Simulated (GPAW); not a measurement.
Two runs on NaHO (R3m).

```
Na H O
1.0
     1.90565    1.10023    2.54051
    -1.90565    1.10023    2.54051
     0.00000   -2.20046    2.54051
Na H O
1 1 1
Direct
  0.01403 0.01403 0.01403
  0.61331 0.61331 0.61331
  0.48587 0.48587 0.48587
```

The cell and positions are those that the Materials Project relaxed with its own functionals (PBE, PBE+U or r2SCAN), kept fixed.

The first (GPAW, G0W0 on LDA, PAW, 4×4×4 mesh, 95 bands, screening to 120 eV, Godby-Needs plasmon pole) moved the gap on the mesh from 3.08 eV to 5.92 eV.

Question: What gap does the second give (GPAW, one-shot HSE06 on LDA, PAW, 4×4×4 mesh, static)?

5.16 eV, that is −0.76 eV from the first. A hybrid holds a fixed share of exchange, and no screening is computed.

The 4×4×4 mesh is coarse for this cell, which bears on the long-range parts of exchange and screening.

Measured cost of this study's runs, whether or not they are used above (GPAW, NaHO, 3 atoms, cutoff 600 eV), all on 4 MPI ranks of Arm Neoverse V1, shared host:

| run | level | k-mesh | bands | screening cutoff | frequencies | wall time |
| --- | --- | --- | --- | --- | --- | --- |
| SCF | LDA | 8×8×8 | – | – | – | 6 s |
| states at fixed density | LDA | 4×4×4 | 215 | – | – | 9.1 s |
| G0W0 | LDA | 4×4×4 | 95 | 120 eV | plasmon pole | 15 s |
| hybrid levels | HSE06 on LDA | 4×4×4 | – | – | – | 2.6 s |

Each time is that of one step. Some steps read the files of earlier runs, which need not all be listed here.

[Paths, hosts, dates, memory and timing lines, banners, echoed tables and standing remarks are left out of the program output.]

[Logs are printed without paths, hosts, clocks, repeated set-up lines and the standing remarks that a program may print on its own settings, such as how far it seeks lower states.]

[Runs of the session that timed out or met a known fault of the program may be left out.]

[Hosts, paths, dates, database ids (printed as entryN), source tags and the programs' standing remarks are cut or masked in the printed files.]
